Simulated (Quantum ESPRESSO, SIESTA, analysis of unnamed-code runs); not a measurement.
# CaF2 (Fm-3m):H_i (bond centre, by F), a ladder of methods on one cell (SIESTA), part 2 of 3

Question: at which Fermi levels does H_i (bond centre, by F) in CaF2 (Fm-3m) change its charge, and how much of the answer depends on the k-points? The model is a cell of 81 host atoms with 1 H put in.

SIESTA 5.4.2; SIESTA numerical-orbital DFT, PBEsol, DZP basis, PseudoDojo 0.4.1 potentials converted to PSML; charged supercells in a uniform background, point-charge correction with alignment at far sites; the defect is named by its starting site, which the atom put in leaves on relaxing, at some charges or all.

So far. Step 2 (Band edges): The gap at this level is 6.52 eV.

## (3) Relaxing each charge state

Level of this step: SIESTA numerical-orbital DFT, PBEsol, DZP basis, PseudoDojo 0.4.1 potentials converted to PSML; relaxation of all atoms of a defect supercell (SIESTA).

Each state starts from the atoms near the defect displaced at random, so that no symmetry of the ideal site is imposed. An odd electron count needs spin polarisation, and the total moment is held fixed to keep the state apart from its neighbours in spin. Charge 0 is shown in full.

Input file defect.fdf:

```
SystemName                      Ca27HF54
SystemLabel                     defect
NumberOfSpecies                 3
NumberOfAtoms                   82
%block ChemicalSpeciesLabel
  1   20 Ca
  2    9 F
  3    1 H
%endblock ChemicalSpeciesLabel
LatticeConstant                 1.0 Ang
%block LatticeVectors
     0.000474000     8.266131000     8.266131000
     8.266131000     0.000474000     8.266131000
     8.266131000     8.266131000     0.000474000
%endblock LatticeVectors
AtomicCoordinatesFormat         Fractional
%block AtomicCoordinatesAndAtomicSpecies
     0.000000000     0.000000000     0.000000000  1
     0.250000423     0.250000423     0.250000423  2
     0.083332910     0.083332910     0.083332910  2
     0.000000000     0.000000000     0.333333333  1
     0.246571973     0.248013845     0.587806163  2
     0.083332910     0.083332910     0.416666243  2
     0.000000000     0.000000000     0.666666667  1
     0.253029925     0.249510074     0.911937105  2
     0.083332910     0.083332910     0.749999577  2
     0.000000000     0.333333333     0.000000000  1
     0.252653141     0.578540489     0.249606603  2
     0.083332910     0.416666243     0.083332910  2
     0.000000000     0.333333333     0.333333333  1
     0.254901976     0.580369012     0.581390320  2
     0.085535908     0.419585444     0.416351609  2
     0.003365431     0.331900232     0.662433710  1
     0.250000423     0.583333757     0.916667090  2
     0.084842885     0.418508368     0.744766887  2
     0.000000000     0.666666667     0.000000000  1
     0.250000423     0.916667090     0.250000423  2
     0.083332910     0.749999577     0.083332910  2
     0.000000000     0.666666667     0.333333333  1
     0.250000423     0.916667090     0.583333757  2
     0.078227830     0.752790609     0.417646615  2
     0.000704812     0.670609691     0.666549762  1
     0.250000423     0.916667090     0.916667090  2
     0.083332910     0.749999577     0.749999577  2
     0.333333333     0.000000000     0.000000000  1
     0.579024220     0.254211316     0.249673384  2
     0.416666243     0.083332910     0.083332910  2
     0.333333333     0.000000000     0.333333333  1
     0.578999102     0.248749138     0.586689964  2
     0.420943315     0.084595336     0.414720777  2
     0.332685682     0.001865003     0.662061078  1
     0.583333757     0.250000423     0.916667090  2
     0.420587123     0.078794281     0.750771411  2
     0.333333333     0.333333333     0.000000000  1
     0.585568386     0.582957460     0.245215865  2
     0.416666243     0.416666243     0.083332910  2
     0.328425260     0.336431998     0.333443252  1
     0.583333757     0.583333757     0.583333757  2
     0.420182110     0.417563337     0.417075426  2
     0.336754705     0.331383222     0.662768794  1
     0.583333757     0.583333757     0.916667090  2
     0.411844081     0.418987424     0.749697403  2
     0.333333333     0.666666667     0.000000000  1
     0.583333757     0.916667090     0.250000423  2
     0.416666243     0.749999577     0.083332910  2
     0.331458241     0.671898792     0.331473901  1
     0.583333757     0.916667090     0.583333757  2
     0.420700351     0.745652190     0.417650212  2
     0.329051311     0.666196972     0.670879114  1
     0.583333757     0.916667090     0.916667090  2
     0.416666243     0.749999577     0.749999577  2
     0.666666667     0.000000000     0.000000000  1
     0.916667090     0.250000423     0.250000423  2
     0.749999577     0.083332910     0.083332910  2
     0.666666667     0.000000000     0.333333333  1
     0.916667090     0.250000423     0.583333757  2
     0.752886852     0.086157173     0.415218326  2
     0.667515353    -0.005147606     0.669073649  1
     0.916667090     0.250000423     0.916667090  2
     0.749999577     0.083332910     0.749999577  2
     0.666666667     0.333333333     0.000000000  1
     0.916667090     0.583333757     0.250000423  2
     0.749999577     0.416666243     0.083332910  2
     0.670429942     0.330440554     0.330282598  1
     0.916667090     0.583333757     0.583333757  2
     0.754732608     0.415490524     0.413087478  2
     0.662757414     0.332524164     0.666844314  1
     0.916667090     0.583333757     0.916667090  2
     0.749999577     0.416666243     0.749999577  2
     0.666666667     0.666666667     0.000000000  1
     0.916667090     0.916667090     0.250000423  2
     0.749999577     0.749999577     0.083332910  2
     0.666666667     0.666666667     0.333333333  1
     0.916667090     0.916667090     0.583333757  2
     0.749999577     0.749999577     0.416666243  2
     0.666666667     0.666666667     0.666666667  1
     0.916667090     0.916667090     0.916667090  2
     0.749999577     0.749999577     0.749999577  2
     0.379384814     0.375886158     0.540190217  3
%endblock AtomicCoordinatesAndAtomicSpecies
%block kgrid.MonkhorstPack
    1   0   0  0.25
    0   1   0  0.25
    0   0   1  0.25
%endblock kgrid.MonkhorstPack
XC.Functional                   GGA
XC.Authors                      PBEsol
PAO.BasisSize                   DZP
PAO.EnergyShift                 0.005 Ry
Mesh.Cutoff                     300 Ry
Spin                            polarized
%block DM.InitSpin
    14   0.200
    32   0.200
    42   0.200
    43   0.200
    82   0.200
%endblock DM.InitSpin
Spin.Fix                        true
Spin.Total                      1.0
OccupationFunction              FD
ElectronicTemperature           0.01 eV
MaxSCFIterations                150
SCF.MustConverge                true
SCF.Mixer.Method                Pulay
SCF.Mixer.Weight                0.1
SCF.Mixer.History               10
SCF.DM.Tolerance                3.0e-4
SCF.H.Tolerance                 3.0e-3 eV
WriteForces                     true
Charge.Mulliken                 end
SaveRho                         true
SaveElectrostaticPotential      true
Charge.Hirshfeld                end
Charge.Voronoi                  end
MD.TypeOfRun                    Broyden
MD.Steps                        90
MD.MaxForceTol                  0.04 eV/Ang
MD.MaxDispl                     0.15 Ang
WriteCoorStep                   true
AtomCoorFormatOut               Fractional
```

Launch:

```console
$ OMP_NUM_THREADS=1 siesta defect.fdf > defect.out
```

The program printed:

```text
Version         : 5.4.2

                           ***********************
                           *  WELCOME TO SIESTA  *
                           ***********************

[...]
reinit: Reading from file defect.fdf

reinit: -----------------------------------------------------------------------
reinit: System Name: Ca27HF54
reinit: -----------------------------------------------------------------------
reinit: System Label: defect
reinit: -----------------------------------------------------------------------

[...]
initatom: Reading input for the pseudopotentials and atomic orbitals ----------
Species number:   1 Atomic number:   20 Label: Ca
Species number:   2 Atomic number:    9 Label: F
Species number:   3 Atomic number:    1 Label: H

[... pseudopotential checks and orbital generation ...]

prinput: Basis input

PAO.BasisType split

%block ChemicalSpeciesLabel
    1   20 Ca                      # Species index, atomic number, species label
    2    9 F                       # Species index, atomic number, species label
    3    1 H                       # Species index, atomic number, species label
%endblock ChemicalSpeciesLabel

%block PAO.Basis                 # Define Basis set
# WARNING: This information might be incomplete!
Ca                    4                    # Species label, number of l-shells
 n=3   0   1                         # n, l, Nzeta
   3.400
   1.000
 n=4   0   2                         # n, l, Nzeta
   9.113      6.702
   1.000      1.000
 n=3   1   1                         # n, l, Nzeta
   3.897
   1.000
 n=4   1   1                         # n, l, Nzeta
   9.113
   1.000
F                     2                    # Species label, number of l-shells
 n=2   0   2                         # n, l, Nzeta
   3.462      2.100
   1.000      1.000
 n=2   1   2 P   1                   # n, l, Nzeta, Polarization, NzetaPol
   4.300      2.583
   1.000      1.000
H                     1                    # Species label, number of l-shells
 n=1   0   2 P   1                   # n, l, Nzeta, Polarization, NzetaPol
   5.796      3.744
   1.000      1.000
%endblock PAO.Basis

prinput: ----------------------------------------------------------------------

coor:   Atomic-coordinates input format  =     Fractional

[...]
siesta: System type = bulk

initatomlists: Number of atoms, orbitals, and projectors:     82   950  1193

[... echo of the settings ...]

siesta: k-grid: Number of k-points = 1
siesta: k-points from Monkhorst-Pack grid
siesta: k-cutoff (effective) =     5.845 Ang
siesta: k-point supercell and displacements
siesta: k-grid:     1     0     0      0.250
siesta: k-grid:     0     1     0      0.250
siesta: k-grid:     0     0     1      0.250

diag: Algorithm                                     = D&C
diag: Absolute tolerance                            =  0.100E-15
diag: Orthogonalization factor                      =  0.100E-05

superc: Internal auxiliary supercell:     3 x     3 x     3  =      27
superc: Number of atoms, orbitals, and projectors:   2214  25650  32211

                     ====================================
                        Begin Broyden opt. move =      0
                     ====================================

[...]
superc: Internal auxiliary supercell:     3 x     3 x     3  =      27
superc: Number of atoms, orbitals, and projectors:   2214  25650  32211

outcell: Unit cell vectors (Ang):
        0.000474    8.266131    8.266131
        8.266131    0.000474    8.266131
        8.266131    8.266131    0.000474

outcell: Cell vector modules (Ang)   :   11.690075   11.690075   11.690075
outcell: Cell angles (23,13,12) (deg):     59.9962     59.9962     59.9962
outcell: Cell volume (Ang**3)        :   1129.5345
[...]
Initializing Density Matrix...

[...]
DM filled with atomic data (user-defined):

InitMesh: MESH = 100 x 100 x 100 = 1000000
InitMesh: Mesh cutoff (required, used) =   300.000   303.343 Ry

[...]
iscf     Eharris(eV)        E_KS(eV)     FreeEng(eV)     dDmax     Ef_up Ef_dn(eV) dHmax(eV)
   scf:    1   -64493.817662   -64590.824931   -64590.824931  0.514564 -3.611144-11.441633  7.994489
[...]
scf:    2   -64616.590950   -64604.232041   -64604.232041  0.055434 -3.412725-10.882019  6.169917
[...]
scf:    3   -64626.563070   -64622.600389   -64622.600389  0.558371 -3.984871 -9.229783  5.997458
[...]
scf:    4   -64621.440597   -64622.049826   -64622.049826  0.073711 -4.016810 -9.271368  7.368043
[...]
scf:    5   -64620.278773   -64622.730686   -64622.730686  0.574808 -2.846170 -9.525869  5.958637
[...]
scf:    6   -64623.276531   -64623.015419   -64623.015419  0.035501 -2.615584 -8.544146  4.714881
[...]
scf:    7   -64623.777490   -64623.563581   -64623.563581  0.174128 -3.195101 -9.131324  0.520651
[...]
scf:    8   -64623.460936   -64623.544554   -64623.544554  0.083559 -3.379746 -9.321000  1.143425
[...]
scf:    9   -64623.522691   -64623.565892   -64623.565892  0.081683 -3.093277 -9.015775  0.639677
[...]
scf:   10   -64623.582876   -64623.577411   -64623.577411  0.026795 -3.149760 -9.073748  0.133844
[...]
scf:   11   -64623.577797   -64623.578047   -64623.578047  0.010607 -3.167673 -9.091243  0.072785
[...]
scf:    2   -64632.223257   -64632.223609   -64632.223609  0.002582 -6.708591 -9.300225  0.086383
[...]
scf:    3   -64632.223828   -64632.223767   -64632.223767  0.001633 -6.707952 -9.299461  0.004730
[...]
scf:    4   -64632.223769   -64632.223768   -64632.223768  0.000119 -6.708404 -9.299975  0.002300
     spin moment: {S} , |S| = {        0.0        0.0    1.00000 }     1.00000

SCF Convergence by DM+H criterion
[...]
SCF cycle converged after 4 iterations

[...]
siesta: E_KS(eV) =           -64632.2238

siesta: Atomic forces (eV/Ang):
     1    0.006190    0.004319   -0.004737
     2   -0.001519   -0.003375    0.002506
     3   -0.000122    0.000374    0.000954
     4   -0.000284   -0.001335    0.006186
     5   -0.011862   -0.007948   -0.009848
     6    0.003419    0.002903   -0.001865
     7    0.009959    0.009195   -0.009407
     8   -0.012071   -0.007785    0.007412
     9    0.001737    0.001340   -0.015600
    10   -0.005240   -0.001032    0.004638
[...]
78    0.002425    0.002508   -0.001633
    79    0.010476    0.009529   -0.005899
    80    0.017638    0.015421   -0.016887
    81    0.005931    0.004834   -0.003672
    82   -0.033461   -0.037523   -0.021762
   Tot    0.003710   -0.005556    0.018828
   Max    0.037523
   Res    0.006837    sqrt( Sum f_i^2 / 3N )
   Max    0.037523    constrained

Stress tensor Voigt[x,y,z,yz,xz,xy] (kbar):       -5.34       -5.36       -4.68        0.19        0.21       -0.32
[...]
outcoor: Relaxed atomic coordinates (fractional):
   -0.00025257   -0.00061082    0.00035867   1       1  Ca
    0.24823953    0.24797279    0.25230129   2       2  F
    0.08184335    0.08167243    0.08590133   2       3  F
   -0.00116457   -0.00143705    0.33611223   1       4  Ca
    0.25588300    0.25581053    0.58130686   2       5  F
    0.08274620    0.08250150    0.41847781   2       6  F
    0.00004103   -0.00027383    0.66689895   1       7  Ca
    0.24571718    0.24566322    0.92972448   2       8  F
    0.08576756    0.08549382    0.74843232   2       9  F
   -0.00284475    0.33209231    0.00509596   1      10  Ca
    0.23547897    0.59046717    0.24949186   2      11  F
    0.08177915    0.41687012    0.08611125   2      12  F
   -0.00121174    0.33268205    0.33605833   1      13  Ca
    0.25280388    0.57607995    0.58395530   2      14  F
    0.08283542    0.41381143    0.41987126   2      15  F
   -0.00013574    0.33338990    0.66827558   1      16  Ca
[...]
-0.00048607    0.66682845    0.00056008   1      19  Ca
[...]
-0.00341486    0.66696187    0.33556885   1      22  Ca
[...]
-0.00067143    0.66527006    0.66867087   1      25  Ca
[...]
0.33227534   -0.00293917    0.00501256   1      28  Ca
[...]
0.67197634    0.33217828    0.32966257   1      67  Ca
[...]
0.66550002    0.33301550    0.66848266   1      70  Ca
[...]
0.66579390    0.66565088    0.00306968   1      73  Ca
[...]
0.75228331    0.75214072    0.08252133   2      75  F
    0.66694284    0.66679779    0.33568405   1      76  Ca
    0.91573849    0.91550980    0.58592305   2      77  F
    0.74846708    0.74824335    0.42084299   2      78  F
    0.66545761    0.66522069    0.67012013   1      79  Ca
    0.91815948    0.91780661    0.91276273   2      80  F
    0.74932170    0.74905478    0.75200670   2      81  F
    0.41088224    0.41012002    0.45745537   3      82  H

[...]
siesta: Final energy (eV):
siesta:  Band Struct. =  -13798.806171
siesta:       Kinetic =   33585.004551
siesta:       Hartree =   16674.478834
[...]
siesta:         Exch. =  -12475.386875
siesta:         Corr. =    -912.433020
[...]
siesta:   Exch.-corr. =  -13387.819896
siesta:  Ion-electron =  -66512.769112
siesta:       Ion-ion =  -34991.118146
[...]
siesta:         Total =  -64632.223768
siesta:      Fermi_up =      -6.708404
siesta:      Fermi_dn =      -9.299975

siesta: Stress tensor (static) (eV/Ang**3):
siesta:    -0.003335   -0.000201    0.000131
siesta:    -0.000201   -0.003345    0.000120
siesta:     0.000130    0.000120   -0.002923

siesta: Cell volume =       1129.534472 Ang**3

siesta: Pressure (static):
siesta:                Solid            Molecule  Units
siesta:           0.00003487          0.00003309  Ry/Bohr**3
siesta:           0.00320136          0.00303862  eV/Ang**3
siesta:           5.12914748          4.86841331  kBar

[...]
mulliken: Qtot =      325.000

[...]
mulliken: Qtot =      324.000

Mulliken Atomic Populations:
Atom #   charge [q] valence [e]      Sz [e]  Species
     1     1.295860    8.704140    0.000488  Ca
     2    -0.655546    7.655546    0.000059  F
     3    -0.646874    7.646874   -0.000003  F
     4     1.299085    8.700915    0.000114  Ca
     5    -0.618009    7.618009    0.013004  F
     6    -0.648385    7.648385    0.000003  F
     7     1.297284    8.702716   -0.000497  Ca
     8    -0.661845    7.661845    0.000778  F
     9    -0.645962    7.645962    0.000255  F
    10     1.303366    8.696634    0.000137  Ca
    11    -0.642889    7.642889    0.001291  F
    12    -0.646903    7.646903    0.000003  F
    13     1.298607    8.701393    0.000000  Ca
    14    -0.614223    7.614223    0.021069  F
    15    -0.646616    7.646616    0.000142  F
    16     1.292621    8.707379    0.002409  Ca
[...]
19     1.295575    8.704425    0.000721  Ca
[...]
22     1.299803    8.700197   -0.001307  Ca
[...]
25     1.294587    8.705413    0.002023  Ca
[...]
28     1.303398    8.696602    0.000122  Ca
[...]
67     1.307702    8.692298    0.003135  Ca
[...]
70     1.293794    8.706206    0.002892  Ca
[...]
73     1.293558    8.706442    0.001862  Ca
[...]
75    -0.647527    7.647527    0.000040  F
    76     1.299972    8.700028   -0.000665  Ca
    77    -0.647936    7.647936   -0.000013  F
    78    -0.652733    7.652733    0.000010  F
    79     1.302200    8.697800   -0.000579  Ca
    80    -0.647825    7.647825    0.000028  F
    81    -0.646828    7.646828   -0.000001  F
    82    -0.311360    1.311360    0.723558  H
 Total     0.000000                1.000000

[...]
Job completed
```

The steps and moves of this run count from the displaced start.

The steps of the relaxation:

```tsv
step	energy less that of the first step (eV)	largest force (eV/Å)
0	0.0000	25.6419
1	-3.0157	26.9105
2	-7.0459	3.3669
3	-7.4311	2.4841
4	-7.8413	1.8951
5	-8.1258	1.0706
6	-8.2994	0.5990
7	-8.3699	0.4690
8	-8.4551	0.3915
9	-8.5100	0.3398
10	-8.5589	0.2654
11	-8.5871	0.2103
12	-8.6136	0.1412
13	-8.6268	0.0836
14	-8.6318	0.0754
15	-8.6388	0.0675
16	-8.6425	0.0598
17	-8.6457	0.0548
```

The atoms that moved most (Å):

```tsv
atom	dx	dy	dz	length
F42	-0.662	-0.682	0.599	1.124
H82	-0.401	-0.423	0.543	0.797
Ca43	0.180	0.136	-0.141	0.266
F29	-0.158	0.096	-0.061	0.194
F11	0.098	-0.143	-0.044	0.179
F8	0.115	0.087	-0.093	0.171
F38	0.098	0.078	0.100	0.160
F5	0.011	0.023	0.141	0.143
```

Neighbours of H82 at the end:

```tsv
atom	distance (Å)
F42	1.517
Ca43	2.228
F32	2.430
F14	2.432
Ca67	2.529
Ca49	2.534
F5	2.582
Ca40	2.730
```

Energies on the run's own zero. States near gap, by row:

```tsv
spin	k	band	energy (eV)	filled by count
up	0	321	-9.804	1
up	0	322	-9.799	1
up	0	323	-9.615	1
up	0	324	-9.593	1
up	0	325	-6.967	1
up	0	326	-2.885	0
up	0	327	-1.677	0
up	0	328	-1.117	0
up	0	329	-1.026	0
down	0	320	-9.809	1
down	0	321	-9.801	1
down	0	322	-9.798	1
down	0	323	-9.57	1
down	0	324	-9.548	1
down	0	325	-4.988	0
down	0	326	-2.82	0
down	0	327	-1.647	0
down	0	328	-1.075	0
```

Spin density in the ac plane at fractional y = 0.375, through the centre, with atoms of Ca and F and H within 0.45 Å of it.

Ten even steps from '0' (0.00 e/Å³) to '9' (0.40 e/Å³), each cell a mean:
```
000000000000000000000000000000000
000000000000000000000000000000000
000000000000000000000000000000000
000000000000000000000000000000000
000000000000000000000000000000000
000000000000000000000000000000000
000000000000000000000000000000000
000000000000000000000000000000000
000000000000000000000000000000000
000000000000000000000000000000000
000000000001221000000000000000000
000000000002465200000000000000000
000000000001389410000000000000000
000000000000013310000000000000000
000000000000000000000000000000000
000000000000000000000000000000000
000000000000000000000000000000000
000000000000000000000000000000000
000000000000000000000000000000000
000000000000000000000000000000000
000000000000000000000000000000000
000000000000000000000000000000000
000000000000000000000000000000000
000000000000000000000000000000000
```
Columns run along a (11.7 Å), rows up along c (11.7 Å). Atoms in or near the plane, at fractional coordinates: Ca at (0.00, 0.01), F at (0.08, 0.09), Ca at (0.00, 0.34), F at (0.08, 0.42), Ca at (0.00, 0.67), F at (0.08, 0.76), Ca at (0.33, 0.00), F at (0.42, 0.08), Ca at (0.33, 0.33), F at (0.41, 0.76), Ca at (0.67, 0.00), F at (0.75, 0.08), Ca at (0.67, 0.33), F at (0.75, 0.42) and more.

(Continued in part 3 of 3.)

[Logs are printed without paths, hosts, clocks, repeated set-up lines and the standing remarks that a program may print on its own settings, such as how far it seeks lower states.]

[Hosts, paths, dates, database ids (printed as entryN), source tags and the programs' standing remarks are cut or masked in the printed files.]

[For some hosts the program warned that the k-mesh of the response run may be too coarse for force constants and the static dielectric constant; such warnings are not shown here.]

[Charge tables in the logs are Mulliken or Hirshfeld populations, whose sizes and signs can differ; where basis functions stand at a vacancy, SIESTA counts their charge against the missing atom's valence.]

[In relaxation paths of CP2K, step 0 can be the structure after the first move, since the trajectory file begins there, and the last row can be the final structure solved once more.]

[This study's Quantum ESPRESSO runs used version 7.5.]
